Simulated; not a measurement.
# F_As in BAs (F-43m), charge +2, part 2 of 2

Wanted: the geometry of F_As at charge +2 in BAs (F-43m), and the states that it brings. We take a cell of 64 host atoms with 1 As taken out and 1 F put in.

Plane-wave PAW DFT, PBE; relaxation and single points of a defect supercell at fixed charge in a uniform background.

So far. Step 2 (Relaxation, PBE): Among the atoms that came to bonding distance: B57–F8 1.41 Å (from 2.08).

### 3. Single point

Level of this step: plane-wave PAW DFT, PBE; single point of a charged defect supercell on the structure relaxed with PBE; PAW set soft_1.

The relaxed structure is kept and the sampling changed to a 2×2×2 shifted mesh. This run also reports how far each state near the gap is spread, and the spin density at the nuclei.

The sampling is now a 2×2×2 shifted mesh.

The input, qp2_M2.point/input.yaml:

```yaml
crystal:
  checkpoint: "../qp2_M2.relax_smeared.run"
  host: checkpoint
total_charge: 2
basis:
  ecutwfc: 420
  xc_grid: 2
hamiltonian:
  xc: pbe
  pseudopotentials: { kind: paw, paw: { folder: soft_1 } }
kpoints:
  mp_grid: { grid: [2, 2, 2], shift: [0.5, 0.5, 0.5] }
magnetization:
  spin_polarized: true
  initial_magnetization: 2
  spin_locking: { lock_magnetization: hard }
scf:
  occupations: { method: fermi_dirac, width: 0.01 }
  max_iter: 60
output:
  forces: true
  eigenvalues: true
  charged_corrections:
    epsilon: 9.86
    static_epsilon: 9.94
    defect_position: [0.375, 0.375, 0.375]
  eigenstates: { localisation: true }
  populations: true
  efg: {}
  band_densities: [{ bands: [v1, v1] }, { bands: [c1, c1] }]
  write_density: true
  write_potential: true
  volumetric_format: npy
checkpoint:
  read: "../qp2_M2.relax_smeared.run"
  write: "../qp2_M2.point.run"
  compress: false
  write_wavefunctions: false
  write_every: 100000
```

Run with:

```
$ dft run input.yaml --threads 4 --pin off --max-ram 7536MiB --backend cpu --events-out ev --progress --plain --runs-dir out
```

Numbers of over 12 decimals in the logs are rounded to 6 here.

The log of the run:

```text
[...]
Warning: the atoms were moved onto the symmetric positions of the space group found under crystal.symmetry.tolerance 1.0e-5 (fractional; [...]
Warning: checkpoint.read: the run can stay near the saved state's solution: 42 site(s) moved relative to the saved geometry (max |Δs| = 3.735e-6 fractional); [...]
crystal.checkpoint: the structure is that of <dir>, a `relax` run, at its step 16: its result, under pbe at a charge of 2 e; 64 atoms read, 0 with a starting moment; crystal.structure_sha256 for this input is
[...]
Crystal: 64 atoms, lattice volume = 889.892 Å³
Basis set: ecut = 420 eV, 17365 PW (Γ), exchange–correlation on 144×144×144 points (8 copies of the dense FFT grid, shifted against one another)
Bands: 348, of which v1, the nominal top of the filled ones, is band 283 counted from 1 (282 counted from 0)
Symmetry: 2 space group operations
[...]
k-points: 3 of 8 (time reversal used)
[...]
Starting moments: Σ|m| = 2 μB on 64 of 64 sites; this step starts from the density that it was given
[...]
iter 1 solved again at ethr=1.85e-5 eV; its pass at ethr=3.10e-3 eV (dr2=1.04e-1 eV) is discarded
SCF iter   1: F=—  HF=-156355.750801 eV  |F-HF|=—  |Δ(HF+E_count)|=         —  Δρ=1.63e-3 (↑1.40e-3 ↓1.63e-3)  dr2=1.04e-1  dr2_m=3.68e-3  M=2.000 μB ∫|m|=2.067 μB  β_m=0.30  ethr=1.85e-5  ⟨swp⟩=3.7  Hψ=10782  notcnv=0
[...]
spin=Collinear: Kerker preconditioning applied to the charge; magnetization (m = ρ↑ − ρ↓) channel mixes plain (no charge-response kernel on spin).
SCF iter   2: F=—  HF=-156355.744778 eV  |F-HF|=—  |Δ(HF+E_count)|=   6.02e-3  Δρ=1.25e-3 (↑1.06e-3 ↓1.25e-3)  dr2=6.33e-2  dr2_m=2.32e-3  M=2.000 μB ∫|m|=2.065 μB  β_m=0.65  ethr=1.83e-5  ⟨swp⟩=2.0  Hψ=2343  notcnv=0
[...]
SCF iter  11: F=-156355.739372 eV  HF=-156355.739372 eV  |F-HF|=5.94e-9  |Δ(HF+E_count)|=   3.13e-8  Δρ=6.32e-7 (↑6.23e-7 ↓6.32e-7)  dr2=2.11e-8  dr2_m=8.40e-11  M=2.000 μB ∫|m|=2.060 μB  ethr=1.77e-11  ⟨swp⟩=9.0  Hψ=11079  notcnv=0
SCF 1 converged in 11 iterations: F = -156355.739372 eV  dr2 = 2.11e-8
[...]
SCF converged after 11 iterations
[...]
Magnetization: 2.0000 μB (284.0000 up, 282.0000 down)
Absolute magnetization: 2.0609 μB (∫|ρ↑−ρ↓|, with the PAW one-centre terms)
[...]
Per-site moments (μB) at R_I (Å): [(0.00974364, 0.857386), (0.015461, 0.853866), (0.017767, 0.854568), [... 61 left out ...]
Free energy (F): -156355.739372 eV
[...]
Internal energy: -156355.735325 eV  (E = F + TS)
E sigma→0 (E₀):  -156355.737349 eV
Entropy (-TS):   -0.004047 eV (-0.063 meV/atom)
Fermi energy:    9.866218 (↑ 10.415533, ↓ 9.547772) eV
[...]
--- Forces (eV/Å), atoms counted from 1 ---
  atom   1  B      0.02205026     0.02205026     0.12373428
  atom   2  B      0.01148802     0.06393588     0.10870390
  [... 2 atoms left out ...]
  atom   5  As    -0.15009788    -0.08755475     0.00177882
  [... 2 atoms left out ...]
  atom   8  F     -0.13952528    -0.13952528     0.15378266
  [... 3 atoms left out ...]
  atom  12  B      0.12439702    -0.11094696    -0.07677416
  [... 1 atom left out ...]
  atom  14  As    -0.15663861     0.07629468    -0.14512517
  atom  15  As     0.04212982     0.09217726     0.04694710
  [... 3 atoms left out ...]
  atom  19  B      0.05277701     0.05277701     0.13043135
  [... 1 atom left out ...]
  atom  21  As    -0.04765225     0.00015990    -0.09017980
  [... 12 atoms left out ...]
  atom  34  B     -0.11094696     0.12439702    -0.07677416
  [... 3 atoms left out ...]
  atom  38  As     0.07629468    -0.15663861    -0.14512517
  [... 18 atoms left out ...]
  atom  57  B      0.05420006     0.05420006     0.11436772
  [... 7 atoms left out ...]
  max |Σ_I F_I| component: 2.51e-5 eV/Å
--- PAW observables at the nuclei: V_zz in 10²¹ V/m², potentials from the cell's mean, atoms counted from 1 ---
  [... 8 lines on atoms farther from the defect left out ...]
  atom   5  As V_zz =    -1.658257   η = 0.8015   by run symmetry: allowed
            electrostatic potential = -4515.560675 V   contact ρ = 241342.378584 e/Å³   contact ρ_s (e/Å³): all electrons -0.200737, valence -0.198547
  [... 4 lines on atoms farther from the defect left out ...]
  atom   8  F  V_zz =   +14.994924   η = 0.0283   by run symmetry: allowed
[...]
atom  12  B  V_zz =    +2.447027   η = 0.0320   by run symmetry: allowed
[...]
atom  14  As V_zz =    +1.756390   η = 0.9419   by run symmetry: allowed
[...]
atom  15  As V_zz =    +1.951693   η = 0.6226   by run symmetry: allowed
[...]
atom  19  B  V_zz =    +2.504854   η = 0.0121   by run symmetry: allowed
[...]
atom  21  As V_zz =    +2.438507   η = 0.4237   by run symmetry: allowed
[...]
atom  34  B  V_zz =    +2.447027   η = 0.0320   by run symmetry: allowed
[...]
atom  38  As V_zz =    +1.756390   η = 0.9419   by run symmetry: allowed
[...]
atom  57  B  V_zz =    +0.410358   η = 0.3687   by run symmetry: allowed
[...]
--- Charged-cell corrections in eV (Makov–Payne, q = +2.000 e, ε = 9.860 of the electrons, 9.940 with the ions) ---
[...]
E_corr1          = +0.861584  (monopole, q²α_M/2εL)
  F Makov-Payne    = n/a  (the rows are of the electrons' constant alone; dft place-levels tells what screens the charge)
[...]
--- Band table (eV; the first three rows and the last of 6) ---
[...]
[... further k-points left out ...]
--- Löwdin populations: 64 sites ---
  site symbol       q [e]    m [muB]
     0      B      3.5597     0.0149
     1      B      3.5667     0.0267
  [... 2 atoms left out ...]
     4     As     14.3205     0.0001
  [... 2 atoms left out ...]
     7      F      7.2870     0.0205
  [... 3 atoms left out ...]
    11      B      3.3732     0.2992
  [... 1 atom left out ...]
    13     As     14.3231    -0.0026
    14     As     14.3215    -0.0066
  [... 3 atoms left out ...]
    18      B      3.3663     0.3020
  [... 1 atom left out ...]
    20     As     14.3221    -0.0047
  [... 12 atoms left out ...]
    33      B      3.3732     0.2992
  [... 3 atoms left out ...]
    37     As     14.3231    -0.0026
  [... 18 atoms left out ...]
    56      B      3.1060     0.0463
  [... 7 atoms left out ...]
  spilling = 0.002306 (of n_electrons = 566.000000)
--- Band densities, each state counted as filled ---
  window                                       electrons  max residual (eV)  cut levels
  bands: [v1, v1]                    1.000000 + 1.000000             1.2e-4           0
  bands: [c1, c1]                    1.000000 + 1.000000             3.9e-4           0
```

Run time: 2.5 min. Hardware: 4 threads of Arm Neoverse V2, shared host; peak memory 5.6 GiB.

Under PBE at a 2×2×2 shifted mesh the largest force component on this structure is 0.18 eV/Å, so it isn't at rest in these settings.

States next to the filling edge at the first k-point, on the run's own zero (eigenstates.tsv). The participation number counts the atoms that a state is spread over, of 64; bands count from 0.

```tsv
spin	band	energy (eV)	occupation	participation	largest share on	share
down	276	8.472	1.00	48.4	B9	0.03
down	277	8.502	1.00	51.5	B3	0.04
down	278	8.876	1.00	51.1	As64	0.04
down	279	8.942	1.00	48.1	B43	0.04
down	280	8.979	1.00	54.2	B11	0.03
down	281	9.550	0.46	56.7	B57	0.03
down	282	9.681	0.00	56.3	B57	0.03
down	283	10.473	0.00	11.3	B12	0.17
down	284	11.540	0.00	7.7	B12	0.25
down	285	11.557	0.00	7.7	B19	0.33
down	286	11.915	0.00	59.0	B3	0.02
up	278	8.840	1.00	49.8	As64	0.04
up	279	8.895	1.00	47.8	B43	0.04
up	280	8.939	1.00	53.8	B11	0.03
up	281	9.498	1.00	55.8	B57	0.04
up	282	9.607	1.00	55.4	B57	0.04
up	283	9.987	1.00	10.5	B12	0.17
up	284	11.052	0.00	7.1	B12	0.26
up	285	11.062	0.00	7.2	B19	0.34
up	286	11.888	0.00	58.7	B3	0.02
up	287	11.920	0.00	59.4	B10	0.02
up	288	11.957	0.00	58.7	B1	0.04
```

Löwdin populations of the atoms near the centre, and their excess over far atoms of the same element, which can also hold differences between inequivalent host sites (the log counts sites from 0):

```tsv
atom	distance from the centre (Å)	electrons	excess
F8	0.70	7.287	-
B57	2.10	3.106	-0.454
B12	2.42	3.373	-0.186
B19	2.43	3.366	-0.193
B34	2.43	3.373	-0.186
As14	3.40	14.323	-0.018
As38	3.40	14.323	-0.018
As5	3.40	14.320	-0.020
```

The largest moments in the atoms' spheres: B19 0.12, B12 0.12, B34 0.12, B33 0.02, B9 0.02, B3 0.02 μB.

Isotropic hyperfine couplings from the contact spin densities (Fermi contact term with core polarisation, no dipolar part), the largest:

```tsv
atom	isotope	distance from the centre (Å)	contact spin density (e/Å³)	A (MHz)
F8	19F	0.70	1.09	340.8
As48	75As	6.80	0.470	26.7
As32	75As	6.80	0.464	26.4
As56	75As	6.80	0.464	26.4
B19	11B	2.43	0.195	20.8
B12	11B	2.42	0.175	18.6
B34	11B	2.43	0.175	18.6
As5	75As	3.40	-0.201	-11.4
As7	75As	3.41	-0.201	-11.4
As14	75As	3.40	-0.170	-9.7
```

Spin density in the ac plane at fractional y = 0.375, through the centre, with atoms of As and F within 0.45 Å of it.

Ten even steps from '_' (-0.18 × 1e-2 e/Å³) to '@' (2.53 × 1e-2 e/Å³), each cell a mean:
```
........______............________..................__
______________............____________............::..
______________....____......______________....____....
______________......__......____________..............
....__________..::::........____________..::::........
......________..........________________..............
............________________..........____________....
............________________............____________..
..........__________________......__......__________..
........______........____....::..........____________
......____..::::::..........::::..........____________
__....__..::====--....____....::....__________________
________..--====::........__......________..........__
______....--==--::..==@@--____..__________............
______....::----::__--##::__....________......____....
______....--==--::..__............______..............
________..--==++==::::::::----::..______....::........
________..--++++++==----======::..________......__..__
__________..--====------====--..______________________
__....______..::::::::::::::..______....______________
..........______............____........______________
..........__________________..............__________..
::::::......________________................________..
..::......__________________................________..
```
Columns run along a (9.6 Å), rows up along c (9.6 Å). Atoms in or near the plane, at fractional coordinates: As at (0.12, 0.12), F at (0.42, 0.42), As at (0.13, 0.62), As at (0.38, 0.87), As at (0.63, 0.12), As at (0.88, 0.38), As at (0.63, 0.63), As at (0.88, 0.88).

Electrostatic potential energy in the ac plane at fractional y = 0.375, through the centre, with atoms of As and F within 0.45 Å of it. With pseudopotentials it is smooth inside the atoms' cores, unlike the true potential.

Values in eV, 13 rows by 16 columns, each cell a mean:
```
11 12 12 12  7 -2 -1  3 11 12 12 12  7 -2 -1  3
11 13 13 12  1 10 19 -3 10 13 13 12  1 10 19 -4
11 12 12 12  7 -1 -1  3 11 12 12 12  7 -1 -1  3
 9  1 -1  6 11 11 11 11  9  1 -1  6 11 11 11 11
 1  8 17 -3 11 13 13 12  2  8 17 -3 10 13 13 12
 5 -1  3  0 11 14 13 12  5 -1  3  0 11 13 13 12
11  9  8 11 13 13  8  9 11  9  9 10 10  5  4  9
11 13 13 14 14 11 -8 -3 13 13 13 12  2  4 10 -2
11 13 13 14 14 14 10 12 14 13 13 12  2  3  9 -2
10  9  8 11 13 14 14 14 12  9  8 10 10  5  4  9
 4 -1  3  0 12 14 14 13  5  0  3  0 11 13 13 12
 1  8 16 -3 11 13 13 12  1  8 16 -3 10 13 13 12
 9  0 -1  6 11 11 11 11  9  1  0  6 11 11 11 11
```
Columns run along a (9.6 Å; values clipped at the 3rd and 97th percentile), rows up along c (9.6 Å). Atoms in or near the plane, at fractional coordinates: As at (0.12, 0.12), F at (0.42, 0.42), As at (0.13, 0.62), As at (0.38, 0.87), As at (0.63, 0.12), As at (0.88, 0.38), As at (0.63, 0.63), As at (0.88, 0.88).

Valence density in the ac plane at fractional y = 0.375, through the centre, with atoms of As and F within 0.45 Å of it. It is the smooth field of the valence electrons, not physical close to the nuclei.

Ten steps, logarithmic in the rise over the least value, from '_' (0 e/Å³) to '@' (32 e/Å³), each cell a mean:
```
______________....::::......____________......::::....
______________..::++**==::..____________....--**++--..
______________..==%%@@##--..____________..::**@@@@++::
______________..--##%%**::..____________..::++%%%%==..
______________..::----::....____________....::----::..
..____________..............____......__..............
......::::....______________....::::......____________
..::==**++::..______________..--****==::..____________
..--##@@%%--..______________..==@@@@**::..____________
..::**%%##--..______________..--##%%++::..____________
....::----::..______________..::----::....____________
............__________....____............____________
__________________..::----..____________......::::....
__________________::==++==::____________....--****--..
__________________..--++==..____________..::**@@@@++::
____________________..::..______________..::++%%%%==..
________________________________________....::----::..
..______________________________________..............
......::....________________....::::......____________
..::==**++::..______________..::++**==::..____________
..--##@@%%--..______________..==@@@@**::..____________
..::**%%##--..______________..==%%%%++::..____________
....::----::..______________..::----::....____________
..............______________..............____________
```
Columns run along a (9.6 Å), rows up along c (9.6 Å). Atoms in or near the plane, at fractional coordinates: As at (0.12, 0.12), F at (0.42, 0.42), As at (0.13, 0.62), As at (0.38, 0.87), As at (0.63, 0.12), As at (0.88, 0.38), As at (0.63, 0.63), As at (0.88, 0.88).

From the caveats of place-levels on the PBE run of this state at a 2×2×2 shifted mesh, each cut to its opening words:

- charge +2 (2 μB): it parts from the run at its places by a charge that spreads by about 2.6 Å along one vector (1.7 Å or more is wide), by its potential at epsilon 9.86, taken [...]
- charge +2 (2 μB): the host's ions (past the first shell or, of a walk that freed a part, those that it held) aren't shown at rest: they stand up to 0.031 Å off their sites, 2.08 [...]
- charge +2 (2 μB): its sublattices stand up to 0.0077 Å off the host's, which by the two runs' forces adds about +0.03 eV to its energy against the host's, and moves the band [...]
- charge +2 (2 μB): its moments are held at its close (magnetization.spin_locking), by a field of 0.318 eV a Bohr magneton, and its energy and levels are of the state that this [...]

### 4. Outcome

- charge: +2
- total moment: 2.00 μB, locked in the input
- energy over the lowest state of this charge, uncorrected: 0.48 eV
- energy gained in the first finished relaxation of this state as set up: 2.11 eV, from the randomly displaced start
- largest displacement from the ideal sites: 0.69 Å
- neighbours of F8: B 1.41, B 2.73, B 2.75, B 2.75, As 2.88, As 2.88, As 2.90 Å
- move of F8 off its site: 0.69 Å
- states at the filling edge: filled in part

At charge +2 the cell relaxes by 2.11 eV from its start (a figure that depends in part on that start) in its first finished relaxation; after the last one (PBE) atoms stand up to 0.69 Å from the ideal sites. place-levels (PBE) holds charge +2 at 0 μB (lowest) and 2 μB (0.39 eV over the lowest). Another run of this charge, with another spin or start, lies 0.48 eV lower under PBE at a 2×2×2 shifted mesh, so this is not the ground state. The energy fell by 2.111 eV from the randomly displaced start; against the sites as typed, F8 ends farthest off, by 0.69 Å, once the mean shift is taken out. F8 ends 0.70 Å from where it was put, so the defect's name tells the start alone. Under PBE at a 2×2×2 shifted mesh, some levels at the filling edge are filled in part, under a smearing of 0.01 eV. Limits: PBE makes the gap too small and tends to spread out bound carriers; force components of up to 0.18 eV/Å remain in a run at the final settings.

[Logs are printed without paths, hosts, clocks, repeated set-up lines and the standing remarks that a program may print on its own settings, such as how far it seeks lower states.]

[Hosts, paths, dates, database ids (printed as entryN), source tags and the programs' standing remarks are cut or masked in the printed files.]

[A defect's name tells the site on which it was built; relaxed atoms can leave that site.]

[For some hosts the program warned that the k-mesh of the response run may be too coarse for force constants and the static dielectric constant; such warnings are not shown here.]
